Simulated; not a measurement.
# B_i (void) (−1) in a 108-atom cell of SiC (P6_3mc)

One charge state (−1) of a interstitial in SiC (P6_3mc), run in a cell of 108 host atoms with 1 B put in.

Program: an electronic-structure code. Level of theory: plane-wave PAW DFT, r2SCAN; relaxation and single points of a defect supercell at fixed charge in a uniform background. Results are calculated unless marked as measured.

**1. The structure**

The cell holds 109 atoms: 54 Si, 54 C and 1 B. Cell: a = 9.236 Å, b = 9.236 Å, c = 15.108 Å, α = 90.0°, β = 90.0°, γ = 120.0°. It derives from SiC (space group P6_3mc). Nearest the centre at fractional (0.111, 0.222, 0.437): B109 at 0.00 Å, Si5 at 2.01 Å, Si53 at 2.01 Å, Si17 at 2.01 Å, C8 at 2.01 Å, C56 at 2.01 Å, C20 at 2.01 Å, Si74 at 2.37 Å. The cell carries charge −1.

The host's dielectric constants go in as inputs: (7.09, 7.09, 7.35) for the electrons alone, (10.43, 10.43, 10.95) with the ions, computed on the host (DFPT, PBEsol, on the r2SCAN cell), and a cell off the functional's own equilibrium shifts the ionic part.

The cell's shortest repeat is 9.2 Å.

Spin is on, and the cell's moment is fixed at 2 μB.

**2. Relaxation, r2SCAN**

Each atom starts 0.05 Å or so off its site in a random direction: a symmetric start keeps its symmetry, and would miss off-centre moves and Jahn–Teller distortions. Forces are taken at one point at (¼, ¼, ¼). The cell holds 1 electron more than the neutral one, with a uniform background that keeps it neutral on the whole. The moment is locked at 2 μB to get this spin state; other moments, where tried, are runs of their own.

Contents of qm1_M2.relax/input.yaml:

```yaml
crystal:
  lattice:
    - [9.23599493, 0.0, 0.0]
    - [-4.61799746, 7.99860624, 0.0]
    - [0.0, 0.0, 15.1078644]
  atoms:
    - { symbol: Si, position: [0.11111111, 0.22222222, 0.8329854] }
    - { symbol: Si, position: [0.22222222, 0.11111111, 0.3329854] }
    - { symbol: Si, position: [0.22222222, 0.11111111, 0.66650102] }
    - { symbol: Si, position: [0.11111111, 0.22222222, 0.16650102] }
    - { symbol: Si, position: [0.0, 0.0, 0.49972248] }
[... 2 atom lines left out ...]
    - { symbol: C, position: [0.0, 0.0, 0.37436694] }
    - { symbol: C, position: [0.11111111, 0.22222222, 0.70799668] }
    - { symbol: C, position: [0.22222222, 0.11111111, 0.20799668] }
    - { symbol: C, position: [0.22222222, 0.11111111, 0.54152848] }
[... 2 atom lines left out ...]
    - { symbol: Si, position: [0.22222222, 0.44444444, 0.3329854] }
    - { symbol: Si, position: [0.22222222, 0.44444444, 0.66650102] }
[... 1 atom line left out ...]
    - { symbol: Si, position: [0.0, 0.33333333, 0.49972248] }
[... 2 atom lines left out ...]
    - { symbol: C, position: [0.0, 0.33333333, 0.37436694] }
[... 1 atom line left out ...]
    - { symbol: C, position: [0.22222222, 0.44444444, 0.20799668] }
    - { symbol: C, position: [0.22222222, 0.44444444, 0.54152848] }
[... 2 atom lines left out ...]
    - { symbol: Si, position: [0.22222222, 0.77777778, 0.3329854] }
[... 2 atom lines left out ...]
    - { symbol: Si, position: [0.0, 0.66666667, 0.49972248] }
[... 2 atom lines left out ...]
    - { symbol: C, position: [0.0, 0.66666667, 0.37436694] }
[... 2 atom lines left out ...]
    - { symbol: C, position: [0.22222222, 0.77777778, 0.54152848] }
[... 2 atom lines left out ...]
    - { symbol: Si, position: [0.55555556, 0.11111111, 0.3329854] }
[... 2 atom lines left out ...]
    - { symbol: Si, position: [0.33333333, 0.0, 0.49972248] }
[... 2 atom lines left out ...]
    - { symbol: C, position: [0.33333333, 0.0, 0.37436694] }
[... 2 atom lines left out ...]
    - { symbol: C, position: [0.55555556, 0.11111111, 0.54152848] }
[... 2 atom lines left out ...]
    - { symbol: Si, position: [0.55555556, 0.44444444, 0.3329854] }
[... 2 atom lines left out ...]
    - { symbol: Si, position: [0.33333333, 0.33333333, 0.49972248] }
[... 2 atom lines left out ...]
    - { symbol: C, position: [0.33333333, 0.33333333, 0.37436694] }
[... 2 atom lines left out ...]
    - { symbol: C, position: [0.55555556, 0.44444444, 0.54152848] }
[... 2 atom lines left out ...]
    - { symbol: Si, position: [0.55555556, 0.77777778, 0.3329854] }
[... 2 atom lines left out ...]
    - { symbol: Si, position: [0.33333333, 0.66666667, 0.49972248] }
[... 2 atom lines left out ...]
    - { symbol: C, position: [0.33333333, 0.66666667, 0.37436694] }
[... 2 atom lines left out ...]
    - { symbol: C, position: [0.55555556, 0.77777778, 0.54152848] }
[... 2 atom lines left out ...]
    - { symbol: Si, position: [0.88888889, 0.11111111, 0.3329854] }
    - { symbol: Si, position: [0.88888889, 0.11111111, 0.66650102] }
[... 1 atom line left out ...]
    - { symbol: Si, position: [0.66666667, 0.0, 0.49972248] }
[... 2 atom lines left out ...]
    - { symbol: C, position: [0.66666667, 0.0, 0.37436694] }
[... 1 atom line left out ...]
    - { symbol: C, position: [0.88888889, 0.11111111, 0.20799668] }
    - { symbol: C, position: [0.88888889, 0.11111111, 0.54152848] }
[... 2 atom lines left out ...]
    - { symbol: Si, position: [0.88888889, 0.44444444, 0.3329854] }
[... 2 atom lines left out ...]
    - { symbol: Si, position: [0.66666667, 0.33333333, 0.49972248] }
[... 2 atom lines left out ...]
    - { symbol: C, position: [0.66666667, 0.33333333, 0.37436694] }
[... 2 atom lines left out ...]
    - { symbol: C, position: [0.88888889, 0.44444444, 0.54152848] }
[... 2 atom lines left out ...]
    - { symbol: Si, position: [0.88888889, 0.77777778, 0.3329854] }
[... 2 atom lines left out ...]
    - { symbol: Si, position: [0.66666667, 0.66666667, 0.49972248] }
[... 2 atom lines left out ...]
    - { symbol: C, position: [0.66666667, 0.66666667, 0.37436694] }
[... 2 atom lines left out ...]
    - { symbol: C, position: [0.88888889, 0.77777778, 0.54152848] }
[... 1 atom line left out ...]
    - { symbol: B, position: [0.111111, 0.222222, 0.437048] }
  host:
    repeats: [3, 3, 1]
    atoms:
      - { symbol: Si, position: [0.33333333, 0.66666667, 0.8329854] }
      - { symbol: Si, position: [0.66666667, 0.33333333, 0.3329854] }
      # ... 10 more atoms of the perfect host
total_charge: -1
basis:
  ecutwfc: 500
  xc_grid: 2
hamiltonian:
  xc: r2scan
  pseudopotentials: { kind: paw, paw: { folder: soft_1 } }
kpoints:
  mp_grid: { grid: [1, 1, 1], shift: [0.25, 0.25, 0.25] }
magnetization:
  spin_polarized: true
  initial_magnetization: 2
  spin_locking: { lock_magnetization: hard }
scf:
  occupations: { method: fixed }
  max_iter: 80
output:
  forces: true
  charged_corrections:
    epsilon: [7.09, 7.09, 7.35]
    static_epsilon: [10.43, 10.43, 10.95]
    defect_position: [0.111111, 0.222222, 0.437048]
relax:
  f_tol: 0.02
  max_steps: 80
  random_displacement: { amplitude: 0.05, seed: 584 }
checkpoint:
  write: "../qm1_M2.relax.run"
  compress: false
  write_wavefunctions: true
  write_every: 100000
```

On the command line:

```
dft run input.yaml --threads 4 --pin off --max-ram 15073MiB --backend cpu --events-out ev --progress --plain --runs-dir out
```

Numbers of over 12 decimals in the logs are rounded to 6 here.

The log of the run:

```text
[... repeated set-up lines and file paths are left out, and long positions are rounded to six places ...]
Warning: This run holds its total moment fixed (magnetization.spin_locking.lock_magnetization: hard) and mixes its density by anderson or broyden (scf.mixing.algorithm, typed or taken by auto). [...]
Engine: dft, aarch64-unknown-linux-gnu
Pseudopotentials: kind: paw
Pseudopotential: Si, paw, valence charge 4, recommended cutoff 500 eV (meta_gga), soft_1/Si.paw
Pseudopotential: C, paw, valence charge 4, recommended cutoff 500 eV (meta_gga), soft_1/C.paw
Pseudopotential: B, paw, valence charge 3, recommended cutoff 500 eV (meta_gga), soft_1/B.paw
Functional definition: r2SCAN
  parameter k0 = 0.174
  parameter k1 = 0.065
  parameter a1 = 4.9479
  exchange = r2scan_x(k0 = k0, k1 = k1, a1 = a1)
  correlation = r2scan_c
Crystal: 109 atoms, lattice volume = 1116.095 Å³
Basis set: ecut = 500 eV, 28399 PW (Γ), exchange–correlation on 144×144×240 points (8 copies of the dense FFT grid, shifted against one another)
Bands: 328, of which v1, the nominal top of the filled ones, is band 218 counted from 1 (217 counted from 0)
Symmetry: 1 space group operations
k-points: 1
Non-local potential: Si, projectors of the file, l = 0: 2, l = 1: 2, l = 2: 1
Non-local potential: C, projectors of the file, l = 0: 2, l = 1: 2, l = 2: 1
Non-local potential: B, projectors of the file, l = 0: 2, l = 1: 2, l = 2: 1
PAW form: soft (Blöchl's): semilocal exchange-correlation on the pseudo side does not see the compensation charge
PAW frozen core: Si, regenerated for the run's functional (the file was generated under x = pbe(κ = 0.804, μ = 0.219515), c = pbe(β = 0.066725))
PAW frozen core: C, regenerated for the run's functional (the file was generated under x = pbe(κ = 0.804, μ = 0.219515), c = pbe(β = 0.066725))
PAW frozen core: B, regenerated for the run's functional (the file was generated under x = pbe(κ = 0.804, μ = 0.219515), c = pbe(β = 0.066725))
PAW one-centre angular grid: Si, 302 points (default); XC on 160 Gauss nodes
PAW one-centre angular grid: C, 302 points (default); XC on 219 of its mesh's 2255 points in the sphere
PAW one-centre angular grid: B, 302 points (default); XC on 223 of its mesh's 2233 points in the sphere
Initial density: superposition of atomic densities (chi_scale 0.1, normalization cell)
Starting moments: Σ|m| = 2 μB on 109 of 109 sites
Initial wavefunctions: pseudopotential atomic-orbital guess
Functional: x = r2scan, c = r2scan; τ floored in thin density (d = 2e-4 eV/Å³)
SCF iter   1: F=—  HF=-48338.405100 eV  |F-HF|=—  |Δ(HF+E_count)|=         —  Δρ=7.14e-2 (↑7.07e-2 ↓7.14e-2)  dr2=2.79e2  dr2_τ=7.41e0  dr2_m=5.28e-2  M=2.000 μB ∫|m|=2.000 μB  β_m=1.20  ethr=3.10e-3  ⟨swp⟩=5.0  Hψ=2254  notcnv=0  defer=208
preconditioner: auto → Resta (q_TF=auto, 2.333 Å⁻¹)  ε∞=3.9  [insulator: Δε(μ)=0.248 eV  Ē_g=13.716 eV  n_scr=244 (ndim 8)  ℏωp=23.2 eV  f_vac=0.000  ε∞_Penn≈3.9]
spin=Collinear: Resta preconditioning applied to the charge; magnetization (m = ρ↑ − ρ↓) channel mixes plain (no charge-response kernel on spin).
SCF iter   2: F=—  HF=-48284.029513 eV  |F-HF|=—  |Δ(HF+E_count)|=    5.44e1  Δρ=4.14e-2 (↑4.13e-2 ↓4.14e-2)  dr2=9.12e1  dr2_τ=3.76e-1  dr2_m=1.93e-3  M=2.000 μB ∫|m|=2.092 μB  β_m=1.20  ethr=3.10e-3  ⟨swp⟩=3.0  Hψ=1123  notcnv=0  defer=214  κ⁻¹=1.0e0(r=1)
SCF iter   3: F=—  HF=-48267.060760 eV  |F-HF|=—  |Δ(HF+E_count)|=    1.70e1  Δρ=1.56e-2 (↑1.55e-2 ↓1.56e-2)  dr2=7.55e0  dr2_τ=3.43e-2  dr2_m=3.93e-3  M=2.000 μB ∫|m|=2.193 μB  β_m=1.20  ethr=3.10e-3  ⟨swp⟩=3.0  Hψ=1005  notcnv=0  defer=214  κ⁻¹=6.2e-2(r=2)
SCF iter   4: F=—  HF=-48267.780778 eV  |F-HF|=—  |Δ(HF+E_count)|=   7.20e-1  Δρ=1.03e-2 (↑1.03e-2 ↓1.03e-2)  dr2=2.66e0  dr2_τ=1.45e-2  dr2_m=1.96e-4  M=2.000 μB ∫|m|=2.156 μB  β_m=1.20  ethr=1.73e-3  ⟨swp⟩=3.0  Hψ=946  notcnv=0  defer=216  κ⁻¹=4.0e-3(r=3)
SCF iter   5: F=—  HF=-48268.218234 eV  |F-HF|=—  |Δ(HF+E_count)|=   4.37e-1  Δρ=1.63e-3 (↑1.63e-3 ↓1.57e-3)  dr2=1.20e-1  dr2_τ=8.73e-4  dr2_m=1.20e-3  M=2.000 μB ∫|m|=2.116 μB  β_m=1.20  ethr=6.11e-4  ⟨swp⟩=3.5  Hψ=887  notcnv=0  defer=216  κ⁻¹=2.2e-4(r=4)
SCF iter   6: F=—  HF=-48268.236270 eV  |F-HF|=—  |Δ(HF+E_count)|=   1.80e-2  Δρ=6.61e-4 (↑6.18e-4 ↓6.61e-4)  dr2=1.58e-2  dr2_τ=1.20e-4  dr2_m=2.14e-4  M=2.000 μB ∫|m|=2.139 μB  β_m=1.20  ethr=2.75e-5  ⟨swp⟩=4.0  Hψ=892  notcnv=0  defer=216  κ⁻¹=5.3e-5(r=5)
SCF iter   7: F=—  HF=-48268.237750 eV  |F-HF|=—  |Δ(HF+E_count)|=   1.48e-3  Δρ=5.04e-4 (↑5.01e-4 ↓5.04e-4)  dr2=7.70e-3  dr2_τ=4.58e-5  dr2_m=5.96e-5  M=2.000 μB ∫|m|=2.137 μB  β_m=1.20  ethr=3.62e-6  ⟨swp⟩=2.0  Hψ=680  notcnv=0  defer=216  κ⁻¹=1.1e-5(r=6)
SCF iter   8: F=—  HF=-48268.238690 eV  |F-HF|=—  |Δ(HF+E_count)|=   9.40e-4  Δρ=2.76e-4 (↑2.76e-4 ↓2.69e-4)  dr2=2.80e-3  dr2_τ=2.21e-5  dr2_m=3.87e-5  M=2.000 μB ∫|m|=2.132 μB  β_m=1.20  ethr=1.77e-6  ⟨swp⟩=3.0  Hψ=888  notcnv=0  defer=216  κ⁻¹=2.7e-6(r=7)
SCF iter   9: F=—  HF=-48268.239375 eV  |F-HF|=—  |Δ(HF+E_count)|=   6.85e-4  Δρ=1.05e-4 (↑1.05e-4 ↓9.80e-5)  dr2=4.03e-4  dr2_τ=1.99e-6  dr2_m=7.88e-6  M=2.000 μB ∫|m|=2.134 μB  β_m=1.20  ethr=6.42e-7  ⟨swp⟩=2.5  Hψ=887  notcnv=0  defer=216  κ⁻¹=1.7e-6(r=8)
SCF iter  10: F=—  HF=-48268.239513 eV  |F-HF|=—  |Δ(HF+E_count)|=   1.38e-4  Δρ=3.14e-5 (↑3.04e-5 ↓3.14e-5)  dr2=6.05e-5  dr2_τ=1.78e-7  dr2_m=6.29e-7  M=2.000 μB ∫|m|=2.132 μB  β_m=1.20  ethr=9.25e-8  ⟨swp⟩=2.0  Hψ=881  notcnv=0  defer=216  κ⁻¹=5.3e-7(r=8)
SCF iter  11: F=—  HF=-48268.239511 eV  |F-HF|=—  |Δ(HF+E_count)|=   2.44e-6  Δρ=1.98e-5 (↑1.98e-5 ↓1.65e-5)  dr2=3.17e-5  dr2_τ=1.17e-7  dr2_m=5.37e-7  M=2.000 μB ∫|m|=2.133 μB  β_m=1.20  ethr=1.39e-8  ⟨swp⟩=2.0  Hψ=988  notcnv=0  defer=216  κ⁻¹=3.5e-6(r=8)
SCF iter  12: F=—  HF=-48268.239509 eV  |F-HF|=—  |Δ(HF+E_count)|=   2.10e-6  Δρ=8.45e-6 (↑8.45e-6 ↓8.42e-6)  dr2=3.73e-6  dr2_τ=1.47e-8  dr2_m=5.77e-8  M=2.000 μB ∫|m|=2.133 μB  β_m=1.20  ethr=2.29e-9  ⟨swp⟩=3.0  Hψ=1877  notcnv=0  κ⁻¹=4.8e-7(r=8)
SCF iter  13: F=-48268.239508 eV  HF=-48268.239508 eV  |F-HF|=9.08e-7  |Δ(HF+E_count)|=   1.52e-7  Δρ=5.61e-6 (↑5.61e-6 ↓5.16e-6)  dr2=1.79e-6  dr2_τ=8.34e-9  dr2_m=3.41e-8  M=2.000 μB ∫|m|=2.133 μB  ethr=8.55e-10  ⟨swp⟩=3.0  Hψ=1428  notcnv=0
SCF 1 converged in 13 iterations: F = -48268.239508 eV  dr2 = 1.79e-6
  greatest PAW one-centre occupation: 0.682 electrons in one spin orbital (limit 2), on the C atom at site 19 (counted from 0), in its partial waves of l = 0
[...]
SCF iter   1: F=—  HF=-48273.678969 eV  |F-HF|=—  |Δ(HF+E_count)|=         —  Δρ=6.72e-5 (↑6.63e-5 ↓6.72e-5)  dr2=2.18e-4  dr2_τ=3.05e-5  dr2_m=3.76e-7  M=2.000 μB ∫|m|=2.108 μB  β_m=1.20  ethr=6.90e-7  ⟨swp⟩=5.0  Hψ=1252  notcnv=0  defer=216
SCF iter   2: F=—  HF=-48273.678971 eV  |F-HF|=—  |Δ(HF+E_count)|=   1.43e-6  Δρ=4.79e-5 (↑4.79e-5 ↓4.79e-5)  dr2=1.00e-4  dr2_τ=1.72e-7  dr2_m=1.85e-8  M=2.000 μB ∫|m|=2.108 μB  β_m=1.20  ethr=5.01e-8  ⟨swp⟩=2.0  Hψ=1053  notcnv=0  defer=215  κ⁻¹=1.0e0(r=1)
SCF iter   3: F=—  HF=-48273.678937 eV  |F-HF|=—  |Δ(HF+E_count)|=   3.34e-5  Δρ=2.34e-5 (↑2.33e-5 ↓2.34e-5)  dr2=2.11e-5  dr2_τ=4.52e-8  dr2_m=5.80e-9  M=2.000 μB ∫|m|=2.108 μB  β_m=1.20  ethr=2.29e-8  ⟨swp⟩=2.0  Hψ=886  notcnv=0  defer=206  κ⁻¹=1.8e-1(r=2)
SCF iter   4: F=—  HF=-48273.678501 eV  |F-HF|=—  |Δ(HF+E_count)|=   4.37e-4  Δρ=7.75e-6 (↑7.72e-6 ↓7.75e-6)  dr2=2.65e-6  dr2_τ=6.43e-9  dr2_m=1.86e-9  M=2.000 μB ∫|m|=2.108 μB  β_m=1.20  ethr=4.84e-9  ⟨swp⟩=2.0  Hψ=886  notcnv=0  defer=206  κ⁻¹=1.4e-2(r=3)
SCF iter   5: F=—  HF=-48273.678501 eV  |F-HF|=—  |Δ(HF+E_count)|=   1.59e-7  Δρ=3.02e-6 (↑3.02e-6 ↓3.01e-6)  dr2=3.48e-7  dr2_τ=1.12e-9  dr2_m=7.00e-10  M=2.000 μB ∫|m|=2.108 μB  β_m=1.20  ethr=6.08e-10  ⟨swp⟩=2.0  Hψ=886  notcnv=0  defer=206  κ⁻¹=7.0e-4(r=4)
SCF iter   6: F=—  HF=-48273.678501 eV  |F-HF|=—  |Δ(HF+E_count)|=   7.14e-8  Δρ=1.35e-6 (↑1.31e-6 ↓1.35e-6)  dr2=5.60e-8  dr2_τ=2.63e-10  dr2_m=8.11e-10  M=2.000 μB ∫|m|=2.108 μB  β_m=1.20  ethr=2.29e-11  ⟨swp⟩=4.0  Hψ=1864  notcnv=0  κ⁻¹=2.2e-4(r=5)
SCF iter   7: F=-48273.678501 eV  HF=-48273.678501 eV  |F-HF|=7.20e-10  |Δ(HF+E_count)|=   2.14e-8  Δρ=5.65e-7 (↑5.59e-7 ↓5.65e-7)  dr2=1.19e-8  dr2_τ=4.99e-11  dr2_m=1.39e-10  M=2.000 μB ∫|m|=2.108 μB  ethr=1.28e-11  ⟨swp⟩=4.0  Hψ=1430  notcnv=0
SCF 7 converged in 7 iterations: F = -48273.678501 eV  dr2 = 1.19e-8
relax step   7: F+E_penalty+E_count = -48273.67850095 eV  Δ(F+E_penalty+E_count) = -4.059e-4 eV  max|allowed force component| = 1.874e-2 eV/Å  Δτ_max = 0.0048 Å  (7 SCF iters, accepted)
NSCF: frozen V_eff on 1 k-points
the band table was solved once a step of the walk had ended and its energy, with any forces and stress, was formed, with the checks that follow a solve (3490 applications of the Hamiltonian). They found nothing against the state; [...]
iter 1 solved again at ethr=2.75e-12 eV; its pass at ethr=3.10e-3 eV (dr2=1.20e-8 eV) is discarded
SCF iter   1: F=—  HF=-48273.678501 eV  |F-HF|=—  |Δ(HF+E_count)|=         —  Δρ=5.66e-7 (↑5.59e-7 ↓5.66e-7)  dr2=1.19e-8  dr2_τ=4.99e-11  dr2_m=1.39e-10  M=2.000 μB ∫|m|=2.108 μB  β_m=1.20  ethr=2.75e-12  ⟨swp⟩=1.0  Hψ=1826  notcnv=0
SCF iter   2: F=-48273.678501 eV  HF=-48273.678501 eV  |F-HF|=1.78e-9  |Δ(HF+E_count)|=   1.00e-9  Δρ=4.09e-7 (↑4.09e-7 ↓4.08e-7)  dr2=5.95e-9  dr2_τ=2.46e-11  dr2_m=6.78e-12  M=2.000 μB ∫|m|=2.108 μB  ethr=2.74e-12  ⟨swp⟩=2.0  Hψ=1100  notcnv=0
SCF 8 converged in 2 iterations: F = -48273.678501 eV  dr2 = 5.95e-9
NSCF: frozen V_eff on 1 k-points
the band table was solved once a step of the walk had ended and its energy, with any forces and stress, was formed, with the checks that follow a solve (2126 applications of the Hamiltonian). They found nothing against the state; [...]
SCF converged after 2 iterations
Stability not checked: this state was not tested for a lower state beside it, because the mixer in use, unlike msr1, does not test its closes by its own steps (another_mixer; see scf.mixing.algorithm and scf.lower_state_search)
Magnetization: 2.0000 μB (219.0000 up, 217.0000 down)
Absolute magnetization: 2.1129 μB (∫|ρ↑−ρ↓|, with the PAW one-centre terms)
Spin contamination: 0.0029 ħ² per cell (⟨S²⟩ above its minimum at these occupations)
Per-site moments (μB) at R_I (Å): [(0.0010672, 0.775132), (0.00834915, 0.755256), (0.00145035, 0.770480), [... 106 left out ...]
Free energy (F): -48273.678501 eV
Harris-Foulkes:  -48273.678501 eV  (|F-HF|=1.78e-9)
Internal energy: -48273.678501 eV  (E = F + TS)
E sigma→0 (E₀):  -48273.678501 eV
Fermi energy:    12.188497 (↑ 12.188497, ↓ 10.667160) eV
--- Per-component energies (eV) ---
  E_band       = 1409.255025
  E_kinetic    = 7287.361239
  E_local      = -5143.288266  (includes V_loc(G=0)·N_el)
  E_nonlocal   = 2388.748568
  E_hartree    = 1754.637319
  E_xc         = -5523.319355
  E_vxc        = -6424.846742  (∫ρ·V_xc dr)
  E_paw        = -33554.403873  (= ΣΔE_a)
  E_vpaw       = -507.962094  (= ΣTr[D̂ρ^β])
  E_aug_tail   = 0.000799  (compensation charges beyond the density's cutoff)
  E_vtau       = 299.966870  (kinetic-family band-sum trace: ∫τ·v_τ [+ j·A + Jᵃ·Aᵃ] dr)
  E_ewald      = -15477.931311
  E_core_change = -5.483619  (= ΣΔE_core)
  E_smearing   = -0.000000  (= −TS)
  E_closure    = -0.000000  (closes the sum)
  E_deformation_potential = -18.203055  (in the stress; not in F)
  Σ components = -48273.678501   (vs F -48273.678501, Δ=0.00e0)
--- Forces (eV/Å), atoms counted from 1 ---
  atom   1  Si     0.00040155    -0.00031330     0.00041767
  atom   2  Si     0.00051168    -0.00339942     0.00166559
  [... 2 atoms left out ...]
  atom   5  Si     0.00381574    -0.01756841     0.00915633
  [... 2 atoms left out ...]
  atom   8  C     -0.00184641     0.00693310     0.00826967
  [... 5 atoms left out ...]
  atom  14  Si     0.00003354    -0.00058933    -0.00402505
  [... 2 atoms left out ...]
  atom  17  Si     0.01550538    -0.01071841     0.00629149
  [... 2 atoms left out ...]
  atom  20  C     -0.01146897     0.00354129    -0.00394765
  [... 32 atoms left out ...]
  atom  53  Si     0.00767612     0.00326606     0.00921366
  [... 2 atoms left out ...]
  atom  56  C      0.00006315    -0.00068394     0.00562227
  [... 17 atoms left out ...]
  atom  74  Si     0.00293002    -0.00214233     0.00092124
  [... 34 atoms left out ...]
  atom 109  B      0.00158222     0.00596581    -0.01890628
  max |Σ_I F_I| component: 1.76e-2 eV/Å
--- Charged-cell corrections in eV (Makov–Payne, q = -1.000 e, ε = [10.430, 10.430, 10.950]) ---
  F (periodic)     = -48273.678501  (uncorrected; the corrections below are reported, never added to it)
  E_corr1          = +0.166523  (monopole, q²α_M/2ε̄L, of the cell on which ε is isotropic)
  F Makov-Payne    = -48273.511978  (F + E_corr1; no measured alignment; for a localised charge, not one spread in a band: unchecked)
  no potential alignment in this run, which stands beside a crystal: run the host's input off dft write-host-input, and read the two finished runs by dft place-levels (neither reads a slab, a wire or a sheet, whose cell leaves a vacuum)
--- Band table (eV) ---
  k-point 0 ↑: bands = ["-7.0536", "-6.2790", "-6.0841", "-5.9397", [... 320 left out ...] "18.1782", "18.1923", "18.2402", "18.2746"]
  k-point 0 ↓: bands = ["-6.9969", "-6.2453", "-6.0520", "-5.8984", [... 320 left out ...] "18.2131", "18.2332", "18.2801", "18.3161"]
--- Relaxed structure (7 steps of the walk, 7 accepted, 0 SCFs on fresh bases) ---
  F+E_penalty+E_count = -48273.67850095 eV   max|allowed force component| = 1.874e-2 eV/Å
  atoms:
    - { symbol: Si, position: [0.112027, 0.221527, 0.834309] }
    - { symbol: Si, position: [0.227743, 0.105917, 0.327458] }
    [... 2 atoms left out ...]
    - { symbol: Si, position: [0.003518, 0.010406, 0.502748] }
    [... 2 atoms left out ...]
    - { symbol: C, position: [0.003592, 0.011529, 0.375303] }
    [... 5 atoms left out ...]
    - { symbol: Si, position: [0.227447, 0.459723, 0.327383] }
    [... 2 atoms left out ...]
    - { symbol: Si, position: [0.004074, 0.329312, 0.502526] }
    [... 2 atoms left out ...]
    - { symbol: C, position: [0.003226, 0.330720, 0.375579] }
    [... 32 atoms left out ...]
    - { symbol: Si, position: [0.322661, 0.329555, 0.502727] }
    [... 2 atoms left out ...]
    - { symbol: C, position: [0.321775, 0.329850, 0.375423] }
    [... 17 atoms left out ...]
    - { symbol: Si, position: [0.873872, 0.106169, 0.327384] }
    [... 34 atoms left out ...]
    - { symbol: B, position: [0.109926, 0.223375, 0.404032] }
```

The job ended after 8.7 min (4 threads of Arm Neoverse V2, shared host; peak memory 5.3 GiB).

(Part 1 of 2 ends here.)

[Logs are printed without paths, hosts, clocks, repeated set-up lines and the standing remarks that a program may print on its own settings, such as how far it seeks lower states.]

[Hosts, paths, dates, database ids (printed as entryN), source tags and the programs' standing remarks are cut or masked in the printed files.]

[A defect's name tells the site on which it was built; relaxed atoms can leave that site.]

[For some hosts the program warned that the k-mesh of the response run may be too coarse for force constants and the static dielectric constant; such warnings are not shown here.]
